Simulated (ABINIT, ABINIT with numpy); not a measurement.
# Zero-point renormalisation of the gap of AlN (scaled on purpose to 0.96 of the tabulated volume) by perturbation theory, part 2 of 2

How far do phonons shift the band edges of AlN (scaled on purpose to 0.96 of the tabulated volume), and how fast does the sum over wavevectors converge?

ABINIT 10.8.3; DFT LDA, scalar-relativistic, plane waves, PseudoDojo norm-conserving pseudopotentials.

So far. Step 7 (The electron–phonon self-energy, k-mesh 16×16×16, fine …): On the mass shell the zero-point shift moves by +66 meV from the mesh before. Step 9 (Self-energy, k-mesh 24×24×24, fine mesh 24×24×24): On the mass shell the zero-point shift moves by +10 meV from the mesh before.

## 10. Self-energy on 24×24×24, no Fröhlich term, k-mesh 24×24×24, fine mesh 24×24×24

eph_q24-nofrohl.abi reads:

```
# electron-phonon self-energy
optdriver 7
eph_task 4
getddb_filepath "merged_DDB"
getdvdb_filepath "merged_DVDB"
getwfk_filepath "nscf24_14o_WFK"
getpot_filepath "gso_POT"
ddb_ngqpt 4 4 4
eph_ngqpt_fine 24 24 24
eph_stern 1
eph_intmeth 1
zcut 0.01 eV
tmesh 0.0 100.0 9
gw_qprange 0
symsigma 1
eph_frohl_ntheta 0
nfreqsp 241
freqspmax 2.4 eV
prtphdos 0
mixprec 1
boxcutmin 1.1
tolwfr 1.0d-14

# basis, mesh and filling
ecut 42.0
ngkpt 24 24 24
nshiftk 1
shiftk 0.0 0.0 0.0
istwfk *1
occopt 1
nband 14
nstep 100
diemac 9.0
prtebands 0
prtgsr 0

# cell and atoms
acell 5.363716467 5.363716467 5.363716467
rprim 
    -0.7071067812 0.0 0.7071067812
    0.0 0.7071067812 0.7071067812
    -0.7071067812 0.7071067812 0.0
ntypat 2
znucl 13 7
natom 2
typat 1 2
xred 
    0.5 0.5 0.5
    0.0 0.0 0.0
pp_dirpath "./pseudo"
pseudos "Al.upf, N.upf"
```

Started as:

```
$ OMP_NUM_THREADS=1 mpirun -n 4 abinit eph_q24-nofrohl.abi > eph_q24-nofrohl.log
```

Elapsed: 71 s, on 4 MPI ranks of Arm Neoverse V2, shared host; peak memory 0.15 GiB; 4.8 min of CPU time.

This step gave:

| Quantity | Value |
| --- | --- |
| zero-point shift, linearised | -197 meV |
| zero-point shift on the mass shell | -266 meV |
| valence shift | 145 meV, on the mass shell, 0 K |
| conduction shift | -121 meV, on the mass shell, 0 K |
| gap shift at 300 K | -294 meV |

Bands 1 to 4 are filled; E_QP and Z are left blank where the level sits near a pole and the linearised equation fails. Self energy, by row:

```csv
T (K),k1,k2,k3,band,E_KS (eV),E_QP (eV),E_QP - E_KS (eV),Re Sigma(E_KS) (eV),Im Sigma(E_KS) (eV),Z,Fan-Migdal (eV),Debye-Waller (eV)
0,0,0,0,2,9.744,9.839,0.095,0.145,-0.005,0.653,-2.63,2.775
0,0,0,0,3,9.744,9.839,0.095,0.145,-0.005,0.653,-2.63,2.775
0,0,0,0,4,9.744,9.839,0.095,0.145,-0.005,0.653,-2.63,2.775
0,0,0,0,5,15.84,-,-,-0.252,-0.018,-,-0.589,0.337
300,0,0,0,2,9.744,9.843,0.099,0.156,-0.01,0.633,-3.408,3.565
300,0,0,0,3,9.744,9.843,0.099,0.156,-0.01,0.633,-3.408,3.565
300,0,0,0,4,9.744,9.843,0.099,0.156,-0.01,0.633,-3.408,3.565
300,0,0,0,5,15.84,-,-,-0.294,-0.022,-,-0.738,0.445
600,0,0,0,2,9.744,9.873,0.129,0.194,-0.033,0.665,-5.367,5.56
600,0,0,0,3,9.744,9.873,0.129,0.194,-0.033,0.665,-5.367,5.56
600,0,0,0,4,9.744,9.873,0.129,0.194,-0.033,0.665,-5.367,5.56
600,0,0,0,5,15.84,15.37,-0.463,-0.45,-0.046,1.029,-1.155,0.705
0,0.5,0.5,0,3,6.88,6.938,0.058,0.083,-0.164,0.702,-1.798,1.881
0,0.5,0.5,0,4,6.88,6.938,0.058,0.083,-0.164,0.702,-1.798,1.881
0,0.5,0.5,0,5,14.44,14.33,-0.102,-0.121,-0.002,0.84,-0.246,0.125
300,0.5,0.5,0,3,6.88,6.932,0.052,0.077,-0.186,0.681,-2.343,2.42
300,0.5,0.5,0,4,6.88,6.932,0.052,0.077,-0.186,0.681,-2.343,2.42
300,0.5,0.5,0,5,14.44,-,-,-0.138,-0.009,-,-0.329,0.192
600,0.5,0.5,0,3,6.88,-,-,0.071,-0.256,-,-3.706,3.777
600,0.5,0.5,0,4,6.88,-,-,0.071,-0.256,-,-3.706,3.777
600,0.5,0.5,0,5,14.44,-,-,-0.191,-0.066,-,-0.521,0.33
```

Non-adiabatic Allen-Heine-Cardona theory, fixed cell. Table of shift of the fundamental gap, on the mass shell by temperature:

```
temperature (K)  shift of the fundamental gap, on the mass shell (meV)
              0                                                   -266
            100                                                   -268
            200                                                   -277
            300                                                   -294
            400                                                   -319
            500                                                   -350
            600                                                   -385
            700                                                   -422
            800                                                   -461
```

This run: without the analytic Froehlich term at the zone centre.

Side by side:

```csv
quantity,this run,reference run on the same mesh,difference
zero-point shift on the mass shell (meV),-266,-351,85
"valence shift (meV, on the mass shell, 0 K)",145,187,-42
"conduction shift (meV, on the mass shell, 0 K)",-121,-164,43
gap shift at 300 K (meV),-294,-378,84
```

One result that differs is the conduction shift, -121 meV, on the mass shell, 0 K against -164 meV, on the mass shell, 0 K.

## 11. Convergence with the mesh

This step: DFT LDA, scalar-relativistic, plane waves, PseudoDojo norm-conserving pseudopotentials (ABINIT with numpy post-processing).

Hardware: a CPU of Arm Neoverse V2, shared host.

Fundamental gap on each mesh; potentials interpolated from the coarse mesh. Series, by row:

| mesh of the sum | Kohn-Sham gap (eV) | zero-point shift, linearised quasiparticle equation (meV) | zero-point shift on the mass shell (meV) | the same without the Froehlich term at the zone centre (meV) | shift at 300 K on the mass shell (meV) | CPU time with the phonons (s) |
| --- | --- | --- | --- | --- | --- | --- |
| 4x4x4 | 4.692 | -588 | -621 | -114 | -639 | 1315 |
| 8x8x8 | 4.692 | -381 | -427 | -174 | -452 | 1336 |
| 16x16x16 | 4.692 | -287 | -361 | -234 | -388 | 1449 |
| 24x24x24 | 4.692 | -259 | -351 | -266 | -378 | 1718 |

## 12. What came out

| Quantity | Value |
| --- | --- |
| Kohn–Sham gap | 4.69 eV |
| zero-point shift of the gap, 4×4×4 wavevectors | -621 meV on the mass shell, -588 meV linearised |
| zero-point shift of the gap, 8×8×8 wavevectors | -427 meV on the mass shell, -381 meV linearised |
| zero-point shift of the gap, 16×16×16 wavevectors | -361 meV on the mass shell, -287 meV linearised |
| zero-point shift of the gap, 24×24×24 wavevectors | -351 meV on the mass shell, -259 meV linearised |
| shift at 300 K, densest mesh | -378 meV |

What this shows: Zero-point motion shifts the gap of AlN (scaled on purpose to 0.96 of the tabulated volume) by -351 meV on the densest mesh, 7 % of the Kohn–Sham gap, and heating to 300 K adds -27 meV. The cell is of space group Fm-3m, at a pressure of -2 GPa at this level. On the densest mesh the valence top moves by +187 meV and the conduction bottom by -164 meV at 0 K. The last refinement of the mesh changed the shift by +10 meV, which is small against the shift. A quasiparticle weight far from one shows that the linearised equation is unreliable here; the on-shell value is the steadier one. The Fröhlich pole makes the plain sum converge as a + b/N at large N. The last two meshes, N = 16 and 24, extrapolate to a = -330 meV, against -351 meV with the analytic term on the densest mesh; coarser meshes do not yet follow the law. Without the analytic Fröhlich term at the zone centre the densest mesh gives -266 meV against -351 meV with it. The difference is the size of the analytic term on this mesh. Thermal expansion and anharmonic terms are left out, and cutoffs and meshes are modest. On the mass shell means the self-energy taken at the Kohn–Sham level; linearised means that value times the weight Z.

[Launcher and loader lines and one remark on files are left out of these logs.]

[Logs are printed without paths, hosts, clocks, repeated set-up lines and the standing remarks that a program may print on its own settings, such as how far it seeks lower states.]

[Hosts, paths, dates, database ids (printed as entryN), source tags and the programs' standing remarks are cut or masked in the printed files.]
